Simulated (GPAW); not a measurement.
**S K ELNES/XANES of Ag3SI (R32) from DFT**

Aim: the near-edge shape at the S K edge of Ag3SI (R32), and what the core hole does to it.

Method: X-ray absorption from dipole matrix elements to empty bands, plane-wave PAW LDA, in GPAW 26.7.0.

Most raw output is cut from this account.

### Step 1. The starting structure

Symmetry: R32, No. 155, trigonal system. The conventional cell has a = 7.132 Å, b = 7.132 Å, c = 8.505 Å, α = 90.00°, β = 90.00°, γ = 120.00°. Nearest to I lie 9 Ag at 3.01 to 3.55 Å. Ag has 2 S at 2.56 Å and 3 I at 3.01 to 3.55 Å and 2 Ag at 3.04 Å nearest. Nearest to S lie 6 Ag at 2.56 Å. Farther neighbours and most contacts between anions are not listed.

As a file:

```cif
data_structure
_symmetry_space_group_name_H-M 'R32:H'
_symmetry_Int_Tables_number 155
_cell_length_a 7.1316
_cell_length_b 7.1316
_cell_length_c 8.5049
_cell_angle_alpha 90.000
_cell_angle_beta 90.000
_cell_angle_gamma 120.000
_cell_volume 374.61
loop_
_atom_site_label
_atom_site_type_symbol
_atom_site_symmetry_multiplicity
_atom_site_Wyckoff_symbol
_atom_site_fract_x
_atom_site_fract_y
_atom_site_fract_z
_atom_site_occupancy
I1 I 3 b 0.00000 0.00000 0.50000 1
Ag1 Ag 9 e 0.00000 0.42197 0.50000 1
S1 S 3 a 0.00000 0.00000 0.00000 1
```

### Step 2. Ground state of the crystal

The ground state comes first: it tells whether the system has a gap, which decides how the excited electron is treated.

scf.py reads:

```python
import numpy as np
from ase import Atoms
from ase.parallel import parprint, paropen
from gpaw import GPAW, PW, FermiDirac, Mixer, MixerDif, setup_paths
from gpaw.test import gen
setup_paths.insert(0, '.')
gen('S', name='nch1s', xcname='LDA', corehole=(1, 0, 0), write_xml=True)
from gpaw.mpi import world
world.barrier()

atoms = Atoms('IAg3S',
    cell=[[3.56580802, 2.05872022, 2.83497592],
     [-3.56580802, 2.05872022, 2.83497592],
     [0, -4.11744044, 2.83497592]],
    scaled_positions=[[0.5, 0.5, 0.5],
     [0.5, 0.921966, 0.078034],
     [0.921966, 0.078034, 0.5],
     [0.078034, 0.5, 0.921966],
     [0, 0, 0]],
    pbc=True)
atoms.calc = calc = GPAW(legacy_gpaw=True, mode=PW(430, force_complex_dtype=True), xc='LDA', setups={4: 'nch1s'},
    kpts={'size': (5, 5, 5), 'gamma': True}, occupations=FermiDirac(0.05),
    charge=0, mixer=Mixer(0.1, 5, 50), maxiter=150,
    convergence={'density': 0.0001, 'eigenstates': 1e-6}, txt='scf.txt')
energy = atoms.get_potential_energy() + calc.get_reference_energy()
ef = calc.get_fermi_level()
out = dict(energy=energy, fermi=ef, forces=atoms.get_forces().tolist())
parprint(f'all-electron energy {energy:.4f} eV, Fermi level {ef:.4f} eV')
ev = np.array([[calc.get_eigenvalues(k, s) for k in range(len(calc.get_ibz_k_points()))] for s in range(calc.get_number_of_spins())])
out['homo'], out['lumo'], out['counts'] = ev[ev < ef].max(), ev[ev > ef].min(), sorted(set((ev < ef).sum((0, 2)).tolist()))
out['filled'] = (ev[:, 0] < ef).sum(1).tolist()
import json
with paropen('out.json', 'w') as f:
    json.dump(out, f)
```

Command:

```
OMP_NUM_THREADS=1 mpirun -n 4 gpaw python scf.py
```

The job ended after 7.4 s (4 MPI ranks of AMD EPYC 9R14 (Zen 4), shared host; peak memory 0.2 GiB; 29 s of CPU time).

The mesh shows a gap of only 0.12 eV, so the system is treated as a metal and the core electron is put at the Fermi level (neutral cell).

### Step 3. Spectrum without a core hole, S atom 5

Without a hole the spectrum is the empty density of states of the right symmetry on the absorber, weighted by matrix elements. It needs only the small cell and serves as the baseline. The data set with a hole of occupation 0 only carries the core orbital.

The absorber has 6 Ag at 2.56 Å (6-fold, site symmetry 32).

xas.py reads:

```python
import numpy as np
from ase import Atoms
from ase.parallel import parprint, paropen
from gpaw import GPAW, PW, FermiDirac, Mixer, MixerDif, setup_paths
from gpaw.test import gen
setup_paths.insert(0, '.')
gen('S', name='nch1s', xcname='LDA', corehole=(1, 0, 0), write_xml=True)
from gpaw.mpi import world
world.barrier()

atoms = Atoms('IAg3S',
    cell=[[3.56580802, 2.05872022, 2.83497592],
     [-3.56580802, 2.05872022, 2.83497592],
     [0, -4.11744044, 2.83497592]],
    scaled_positions=[[0.5, 0.5, 0.5],
     [0.5, 0.921966, 0.078034],
     [0.921966, 0.078034, 0.5],
     [0.078034, 0.5, 0.921966],
     [0, 0, 0]],
    pbc=True)
atoms.calc = calc = GPAW(legacy_gpaw=True, mode=PW(430, force_complex_dtype=True), xc='LDA', setups={4: 'nch1s'},
    kpts={'size': (7, 7, 7), 'gamma': True}, occupations=FermiDirac(0.1),
    charge=0, mixer=Mixer(0.1, 5, 50), maxiter=150,
    convergence={'density': 0.0001, 'eigenstates': 1e-6}, txt='scf.txt')
energy = atoms.get_potential_energy() + calc.get_reference_energy()
ef = calc.get_fermi_level()
out = dict(energy=energy, fermi=ef, forces=atoms.get_forces().tolist())
parprint(f'all-electron energy {energy:.4f} eV, Fermi level {ef:.4f} eV')
ev = np.array([[calc.get_eigenvalues(k, s) for k in range(len(calc.get_ibz_k_points()))] for s in range(calc.get_number_of_spins())])
out['homo'], out['lumo'], out['counts'] = ev[ev < ef].max(), ev[ev > ef].min(), sorted(set((ev < ef).sum((0, 2)).tolist()))
out['filled'] = (ev[:, 0] < ef).sum(1).tolist()

from ase.units import Ha
from gpaw.xas import dipole_matrix_elements
nb = int(calc.get_number_of_electrons() / 2) + 77
top, nb = nb, nb + 8 + nb // 12
nscf = calc.fixed_density(kpts={'size': (5, 5, 5), 'gamma': True}, nbands=nb,
    convergence={'bands': top, 'eigenstates': 5e-3}, maxiter=60, txt='nscf.txt')
cell = atoms.cell.array
ops = [cell.T @ U.T @ np.linalg.inv(cell.T) for U in nscf.wfs.kd.symmetry.op_scc]
E = np.arange(-25, 34, 0.1)
fwhm = np.interp(E, [4, 25], [0.9, 3.5])
Y, X, zero, highest = 0, 0, 1e9, 1e9
for spin in range(nscf.get_number_of_spins()):
    wfs = nscf.wfs
    mine = wfs.bd.get_slice()  # this rank's bands
    A = dipole_matrix_elements(wfs.setups[4])
    eps = np.zeros((wfs.kd.nibzkpts, nb))
    d = np.zeros((3, A.shape[1], wfs.kd.nibzkpts, nb), complex)
    for kpt in wfs.kpt_u:
        if kpt.s == spin and 4 in kpt.P_ani:
            eps[kpt.k, mine] = kpt.eps_n * Ha
            d[:, :, kpt.k, mine] = (kpt.weight * wfs.nspins / 2) ** 0.5 * np.inner(A, kpt.P_ani[4])
    world.sum(eps)
    world.sum(d)
    T = np.einsum('amkn,bmkn->abkn', d, d.conj()).real
    T = sum(np.einsum('ai,ijkn,bj->abkn', R, T, R) for R in ops) / len(ops)
    empty = eps > ef
    zero, highest = min(zero, eps[empty].min()), min(highest, eps[:, top - 1].min())
    lines = [(eps, T, empty)] if spin == 0 else lines + [(eps, T, empty)]
for eps, T, empty in lines:
    f = np.einsum('aakn->akn', T).reshape(3, -1)
    x = eps.ravel() - zero
    w = np.interp(x, E, fwhm) / 2.35482
    g = np.exp(-0.5 * ((E[:, None] - x) / w) ** 2) / (w * (2 * np.pi) ** 0.5)
    Y = Y + (f * empty.ravel()) @ g.T
    X = X + (f * ~empty.ravel()) @ g.T
out.update(E=E.round(2).tolist(), xas=Y.tolist(), xes=X.tolist(), zero=zero, valid=highest - zero, nk=len(eps), nb=nb)
for i in range(0, len(E), 10):
    parprint(f'{E[i]:7.2f}', *(f'{v:10.3e}' for v in Y[:, i]))
import json
with paropen('out.json', 'w') as f:
    json.dump(out, f)
```

Command:

```
OMP_NUM_THREADS=1 mpirun -n 4 gpaw python xas.py
```

It took 20 s on 4 MPI ranks; peak memory 0.29 GiB.

The S K spectrum, S atom 5, no core hole (energy from the lowest empty level; intensity scaled to a mean of 1 over the first 20 eV; polarised curves are means over the symmetry-equivalent atoms):

| E (eV) | isotropic | ε ⊥ c | ε ∥ c |
| --- | --- | --- | --- |
| -2.0 | 0.00 | 0.00 | 0.00 |
| -1.5 | 0.00 | 0.00 | 0.00 |
| -1.0 | 0.00 | 0.00 | 0.00 |
| -0.5 | 0.04 | 0.04 | 0.03 |
| 0.0 | 0.14 | 0.15 | 0.13 |
| 0.5 | 0.32 | 0.33 | 0.30 |
| 1.0 | 0.77 | 0.81 | 0.70 |
| 1.5 | 1.28 | 1.39 | 1.06 |
| 2.0 | 1.71 | 1.90 | 1.34 |
| 2.5 | 1.76 | 1.89 | 1.48 |
| 3.0 | 1.92 | 2.01 | 1.74 |
| 3.5 | 2.06 | 2.07 | 2.05 |
| 4.0 | 2.22 | 2.25 | 2.15 |
| 4.5 | 1.96 | 1.93 | 2.03 |
| 5.0 | 1.04 | 0.97 | 1.18 |
| 5.5 | 0.74 | 0.67 | 0.87 |
| 6.0 | 0.75 | 0.65 | 0.94 |
| 6.5 | 0.86 | 0.75 | 1.08 |
| 7.0 | 1.08 | 1.04 | 1.16 |
| 7.5 | 1.18 | 1.25 | 1.02 |
| 8.0 | 1.04 | 1.16 | 0.82 |
| 8.5 | 0.90 | 0.98 | 0.74 |
| 9.0 | 0.85 | 0.90 | 0.74 |
| 9.5 | 0.82 | 0.85 | 0.75 |
| 10.0 | 0.80 | 0.81 | 0.77 |
| 10.5 | 0.87 | 0.88 | 0.83 |
| 11.0 | 1.00 | 1.03 | 0.94 |
| 11.5 | 1.11 | 1.14 | 1.07 |
| 12.0 | 1.14 | 1.14 | 1.14 |
| 12.5 | 1.07 | 1.04 | 1.12 |
| 13.0 | 0.94 | 0.90 | 1.01 |
| 13.5 | 0.81 | 0.77 | 0.89 |
| 14.0 | 0.73 | 0.69 | 0.81 |
| 14.5 | 0.69 | 0.65 | 0.77 |
| 15.0 | 0.67 | 0.63 | 0.75 |
| 15.5 | 0.65 | 0.61 | 0.73 |
| 16.0 | 0.63 | 0.60 | 0.69 |
| 16.5 | 0.63 | 0.61 | 0.67 |
| 17.0 | 0.65 | 0.65 | 0.67 |
| 17.5 | 0.69 | 0.70 | 0.68 |
| 18.0 | 0.73 | 0.75 | 0.71 |
| 18.5 | 0.77 | 0.79 | 0.73 |
| 19.0 | 0.79 | 0.81 | 0.75 |
| 19.5 | 0.80 | 0.82 | 0.76 |
| 20.0 | 0.80 | 0.81 | 0.77 |
| 20.5 | 0.78 | 0.78 | 0.77 |
| 21.0 | 0.76 | 0.76 | 0.77 |
| 21.5 | 0.74 | 0.73 | 0.76 |
| 22.0 | 0.73 | 0.72 | 0.77 |
| 22.5 | 0.74 | 0.71 | 0.78 |
| 23.0 | 0.74 | 0.71 | 0.80 |
| 23.5 | 0.75 | 0.71 | 0.83 |
| 24.0 | 0.75 | 0.71 | 0.84 |
| 24.5 | 0.76 | 0.72 | 0.84 |
| 25.0 | 0.76 | 0.73 | 0.82 |
| 25.5 | 0.76 | 0.75 | 0.79 |
| 26.0 | 0.77 | 0.78 | 0.76 |
| 26.5 | 0.79 | 0.82 | 0.73 |
| 27.0 | 0.82 | 0.87 | 0.72 |
| 27.5 | 0.86 | 0.93 | 0.73 |
| 28.0 | 0.90 | 0.98 | 0.74 |
| 28.5 | 0.94 | 1.04 | 0.76 |
| 29.0 | 0.97 | 1.07 | 0.78 |
| 29.5 | 0.99 | 1.08 | 0.81 |
| 30.0 | 0.99 | 1.06 | 0.85 |
| 30.5 | 0.98 | 1.03 | 0.89 |
| 31.0 | 0.97 | 0.98 | 0.94 |
| 31.5 | 0.95 | 0.93 | 0.98 |
| 32.0 | 0.92 | 0.87 | 1.01 |

Main maxima below 24 eV (height): 4.2 eV (2.27), 7.4 eV (1.18), 11.9 eV (1.14) and 19.6 eV (0.80). A K edge sees empty p states on the absorber.

The same matrix elements for filled bands give the S K emission of S atom 5 (ground-state approximation; energy from the lowest empty level, largest value 1):

| E (eV) | emission |
| --- | --- |
| -24.00 | 0.00 |
| -23.25 | 0.00 |
| -22.50 | 0.00 |
| -21.75 | 0.00 |
| -21.00 | 0.00 |
| -20.25 | 0.00 |
| -19.50 | 0.00 |
| -18.75 | 0.00 |
| -18.00 | 0.00 |
| -17.25 | 0.00 |
| -16.50 | 0.00 |
| -15.75 | 0.00 |
| -15.00 | 0.00 |
| -14.25 | 0.00 |
| -13.50 | 0.00 |
| -12.75 | 0.00 |
| -12.00 | 0.00 |
| -11.25 | 0.00 |
| -10.50 | 0.00 |
| -9.75 | 0.00 |
| -9.00 | 0.00 |
| -8.25 | 0.00 |
| -7.50 | 0.07 |
| -6.75 | 0.73 |
| -6.00 | 0.97 |
| -5.25 | 0.55 |
| -4.50 | 0.22 |
| -3.75 | 0.26 |
| -3.00 | 0.51 |
| -2.25 | 0.80 |
| -1.50 | 0.68 |
| -0.75 | 0.07 |
| 0.00 | 0.00 |
| 0.75 | 0.00 |
| 1.50 | 0.00 |
| 2.25 | 0.00 |
| 3.00 | 0.00 |

Emission maxima: -6.2 eV (1.00) and -1.8 eV (0.86).

### Step 4. Reference energy of the supercell

The photon energy needs a difference of total energies, so the cell and mesh of the coming hole run are first run without a hole.

Edit scf.py of step 2 so:

```diff
@@ -10,14 +10,19 @@
 
-atoms = Atoms('IAg3S',
-    cell=[[3.56580802, 2.05872022, 2.83497592],
-     [-3.56580802, 2.05872022, 2.83497592],
-     [0, -4.11744044, 2.83497592]],
-    scaled_positions=[[0.5, 0.5, 0.5],
-     [0.5, 0.921966, 0.078034],
-     [0.921966, 0.078034, 0.5],
-     [0.078034, 0.5, 0.921966],
-     [0, 0, 0]],
+atoms = Atoms('I2Ag6S2',
+    cell=[[0, -4.11744044, -5.66995185],
+     [3.56580802, -2.05872022, 5.66995185],
+     [-3.56580802, -2.05872022, 5.66995185]],
+    scaled_positions=[[0.75, 0.25, 0.25],
+     [0.25, 0.75, 0.75],
+     [0.328034, 0.828034, 0.25],
+     [0.828034, 0.328034, 0.75],
+     [0.75, 0.671966, 0.828034],
+     [0.25, 0.171966, 0.328034],
+     [0.171966, 0.25, 0.671966],
+     [0.671966, 0.75, 0.171966],
+     [0, 0, 0],
+     [0.5, 0.5, 0.5]],
     pbc=True)
-atoms.calc = calc = GPAW(legacy_gpaw=True, mode=PW(430, force_complex_dtype=True), xc='LDA', setups={4: 'nch1s'},
-    kpts={'size': (5, 5, 5), 'gamma': True}, occupations=FermiDirac(0.05),
+atoms.calc = calc = GPAW(legacy_gpaw=True, mode=PW(430, force_complex_dtype=True), xc='LDA', setups={8: 'nch1s'},
+    kpts={'size': (3, 3, 3), 'gamma': True}, occupations=FermiDirac(0.1),
     charge=0, mixer=Mixer(0.1, 5, 50), maxiter=150,
```

Command:

```
OMP_NUM_THREADS=1 mpirun -n 4 gpaw python scf.py
```

Elapsed: 12 s, on 4 MPI ranks; peak memory 0.24 GiB; 45 s of CPU time.

Reference energy: -1275239.516 eV with the cores included.

### Step 5. Spectrum with XCH, S atom 5

The holes are 7.0 Å apart. In GPAW the data set carries the hole's charge, so charge=0 means a charged cell and charge=-1 a neutral one. The excited electron is kept in the cell, where it fills the lowest empty states and screens the hole. After the field has converged, empty bands are computed with the density fixed and the dipole matrix elements are summed.

Edit xas.py of step 3 so:

```diff
@@ -6,3 +6,3 @@
 setup_paths.insert(0, '.')
-gen('S', name='nch1s', xcname='LDA', corehole=(1, 0, 0), write_xml=True)
+gen('S', name='fch1s', xcname='LDA', corehole=(1, 0, 1), write_xml=True)
 from gpaw.mpi import world
@@ -10,15 +10,20 @@
 
-atoms = Atoms('IAg3S',
-    cell=[[3.56580802, 2.05872022, 2.83497592],
-     [-3.56580802, 2.05872022, 2.83497592],
-     [0, -4.11744044, 2.83497592]],
-    scaled_positions=[[0.5, 0.5, 0.5],
-     [0.5, 0.921966, 0.078034],
-     [0.921966, 0.078034, 0.5],
-     [0.078034, 0.5, 0.921966],
-     [0, 0, 0]],
+atoms = Atoms('I2Ag6S2',
+    cell=[[0, -4.11744044, -5.66995185],
+     [3.56580802, -2.05872022, 5.66995185],
+     [-3.56580802, -2.05872022, 5.66995185]],
+    scaled_positions=[[0.75, 0.25, 0.25],
+     [0.25, 0.75, 0.75],
+     [0.328034, 0.828034, 0.25],
+     [0.828034, 0.328034, 0.75],
+     [0.75, 0.671966, 0.828034],
+     [0.25, 0.171966, 0.328034],
+     [0.171966, 0.25, 0.671966],
+     [0.671966, 0.75, 0.171966],
+     [0, 0, 0],
+     [0.5, 0.5, 0.5]],
     pbc=True)
-atoms.calc = calc = GPAW(legacy_gpaw=True, mode=PW(430, force_complex_dtype=True), xc='LDA', setups={4: 'nch1s'},
-    kpts={'size': (7, 7, 7), 'gamma': True}, occupations=FermiDirac(0.1),
-    charge=0, mixer=Mixer(0.1, 5, 50), maxiter=150,
+atoms.calc = calc = GPAW(legacy_gpaw=True, mode=PW(430, force_complex_dtype=True), xc='LDA', setups={8: 'fch1s'},
+    kpts={'size': (3, 3, 3), 'gamma': True}, occupations=FermiDirac(0.1),
+    charge=-1, mixer=Mixer(0.1, 5, 50), maxiter=150,
     convergence={'density': 0.0001, 'eigenstates': 1e-6}, txt='scf.txt')
@@ -34,5 +39,5 @@
 from gpaw.xas import dipole_matrix_elements
-nb = int(calc.get_number_of_electrons() / 2) + 77
+nb = int(calc.get_number_of_electrons() / 2) + 151
 top, nb = nb, nb + 8 + nb // 12
-nscf = calc.fixed_density(kpts={'size': (5, 5, 5), 'gamma': True}, nbands=nb,
+nscf = calc.fixed_density(kpts={'size': (4, 4, 4), 'gamma': True}, nbands=nb,
     convergence={'bands': top, 'eigenstates': 5e-3}, maxiter=60, txt='nscf.txt')
@@ -40,3 +45,3 @@
 ops = [cell.T @ U.T @ np.linalg.inv(cell.T) for U in nscf.wfs.kd.symmetry.op_scc]
-E = np.arange(-25, 34, 0.1)
+E = np.arange(-6, 34, 0.1)
 fwhm = np.interp(E, [4, 25], [0.9, 3.5])
@@ -46,3 +51,3 @@
     mine = wfs.bd.get_slice()  # this rank's bands
-    A = dipole_matrix_elements(wfs.setups[4])
+    A = dipole_matrix_elements(wfs.setups[8])
     eps = np.zeros((wfs.kd.nibzkpts, nb))
@@ -50,5 +55,5 @@
     for kpt in wfs.kpt_u:
-        if kpt.s == spin and 4 in kpt.P_ani:
+        if kpt.s == spin and 8 in kpt.P_ani:
             eps[kpt.k, mine] = kpt.eps_n * Ha
-            d[:, :, kpt.k, mine] = (kpt.weight * wfs.nspins / 2) ** 0.5 * np.inner(A, kpt.P_ani[4])
+            d[:, :, kpt.k, mine] = (kpt.weight * wfs.nspins / 2) ** 0.5 * np.inner(A, kpt.P_ani[8])
     world.sum(eps)
```

Command:

```
OMP_NUM_THREADS=1 mpirun -n 4 gpaw python xas.py
```

It took 61 s on 4 MPI ranks; peak memory 0.43 GiB; 4.1 min of CPU time.

The S K spectrum, S atom 5, excited-electron core hole (neutral cell) (energy from the lowest empty level; intensity scaled to a mean of 1 over the first 20 eV; polarised curves are means over the symmetry-equivalent atoms):

| E (eV) | isotropic | ε ⊥ c | ε ∥ c |
| --- | --- | --- | --- |
| -2.00 | 0.00 | 0.00 | 0.00 |
| -1.25 | 0.00 | 0.00 | 0.00 |
| -0.50 | 0.04 | 0.04 | 0.04 |
| 0.25 | 0.59 | 0.65 | 0.48 |
| 1.00 | 1.75 | 1.98 | 1.30 |
| 1.75 | 2.24 | 2.45 | 1.83 |
| 2.50 | 2.21 | 2.07 | 2.48 |
| 3.25 | 1.72 | 1.70 | 1.76 |
| 4.00 | 1.19 | 1.15 | 1.27 |
| 4.75 | 0.61 | 0.55 | 0.71 |
| 5.50 | 0.64 | 0.56 | 0.79 |
| 6.25 | 0.92 | 0.86 | 1.02 |
| 7.00 | 1.03 | 1.15 | 0.79 |
| 7.75 | 0.94 | 1.02 | 0.77 |
| 8.50 | 0.86 | 0.89 | 0.81 |
| 9.25 | 0.77 | 0.77 | 0.76 |
| 10.00 | 0.81 | 0.82 | 0.78 |
| 10.75 | 1.01 | 1.04 | 0.95 |
| 11.50 | 1.11 | 1.10 | 1.15 |
| 12.25 | 0.98 | 0.91 | 1.10 |
| 13.00 | 0.77 | 0.72 | 0.88 |
| 13.75 | 0.66 | 0.62 | 0.74 |
| 14.50 | 0.61 | 0.58 | 0.68 |
| 15.25 | 0.62 | 0.59 | 0.67 |
| 16.00 | 0.66 | 0.64 | 0.69 |
| 16.75 | 0.73 | 0.74 | 0.72 |
| 17.50 | 0.81 | 0.83 | 0.76 |
| 18.25 | 0.86 | 0.89 | 0.79 |
| 19.00 | 0.87 | 0.90 | 0.83 |
| 19.75 | 0.87 | 0.87 | 0.86 |
| 20.50 | 0.84 | 0.83 | 0.86 |
| 21.25 | 0.81 | 0.79 | 0.84 |
| 22.00 | 0.80 | 0.78 | 0.85 |
| 22.75 | 0.82 | 0.79 | 0.88 |
| 23.50 | 0.85 | 0.82 | 0.91 |
| 24.25 | 0.86 | 0.84 | 0.90 |
| 25.00 | 0.87 | 0.88 | 0.86 |
| 25.75 | 0.90 | 0.94 | 0.82 |
| 26.50 | 0.95 | 1.02 | 0.80 |
| 27.25 | 1.01 | 1.10 | 0.82 |
| 28.00 | 1.05 | 1.15 | 0.85 |
| 28.75 | 1.07 | 1.16 | 0.91 |
| 29.50 | 1.07 | 1.11 | 0.98 |
| 30.25 | 1.03 | 1.02 | 1.05 |
| 31.00 | 0.97 | 0.91 | 1.10 |
| 31.75 | 0.91 | 0.83 | 1.08 |

Main maxima below 24 eV (height): 1.7 eV (2.25), 2.6 eV (2.23), 6.9 eV (1.03), 11.4 eV (1.11) and 19.1 eV (0.87). 

The total-energy difference is 2474.54 eV. One term is added: -16.82 eV, since the hole is spin-paired here and a spin-polarised one costs that much less in the free atom (computed apart). The photon energy is then 2457.72 eV. The functional leaves an error in such absolute values: in the free atom LDA prices this hole 9.1 eV below PBE (computed apart), and PBE is itself good to a few eV.

### Step 6. Reference energy of the cell

The cell and mesh change for the next run, so it gets a reference energy of its own.

Edit scf.py of step 4 so:

```diff
@@ -10,19 +10,14 @@
 
-atoms = Atoms('I2Ag6S2',
-    cell=[[0, -4.11744044, -5.66995185],
-     [3.56580802, -2.05872022, 5.66995185],
-     [-3.56580802, -2.05872022, 5.66995185]],
-    scaled_positions=[[0.75, 0.25, 0.25],
-     [0.25, 0.75, 0.75],
-     [0.328034, 0.828034, 0.25],
-     [0.828034, 0.328034, 0.75],
-     [0.75, 0.671966, 0.828034],
-     [0.25, 0.171966, 0.328034],
-     [0.171966, 0.25, 0.671966],
-     [0.671966, 0.75, 0.171966],
-     [0, 0, 0],
-     [0.5, 0.5, 0.5]],
+atoms = Atoms('IAg3S',
+    cell=[[3.56580802, 2.05872022, 2.83497592],
+     [-3.56580802, 2.05872022, 2.83497592],
+     [0, -4.11744044, 2.83497592]],
+    scaled_positions=[[0.5, 0.5, 0.5],
+     [0.5, 0.921966, 0.078034],
+     [0.921966, 0.078034, 0.5],
+     [0.078034, 0.5, 0.921966],
+     [0, 0, 0]],
     pbc=True)
-atoms.calc = calc = GPAW(legacy_gpaw=True, mode=PW(430, force_complex_dtype=True), xc='LDA', setups={8: 'nch1s'},
-    kpts={'size': (3, 3, 3), 'gamma': True}, occupations=FermiDirac(0.1),
+atoms.calc = calc = GPAW(legacy_gpaw=True, mode=PW(430, force_complex_dtype=True), xc='LDA', setups={4: 'nch1s'},
+    kpts={'size': (4, 4, 4), 'gamma': True}, occupations=FermiDirac(0.1),
     charge=0, mixer=Mixer(0.1, 5, 50), maxiter=150,
```

Command:

```
OMP_NUM_THREADS=1 mpirun -n 4 gpaw python scf.py
```

Wall time 6.5 s (4 MPI ranks); peak memory 0.2 GiB; 25 s of CPU time.

Reference energy: -637619.760 eV with the cores included.

[end of part 1 of 2]

[Logs are printed without paths, hosts, clocks, repeated set-up lines and the standing remarks that a program may print on its own settings, such as how far it seeks lower states.]

[Hosts, paths, dates, database ids (printed as entryN), source tags and the programs' standing remarks are cut or masked in the printed files.]

[Lists of maxima count a maximum above −3 eV only where it reaches 4 % of the highest in the window and stands out from its surroundings by 2 % of it (1.5 % where it reaches 55 %); shoulders and weaker maxima are passed over, and of the rest the first, up to two pre-edge ones and the few strongest are named.]
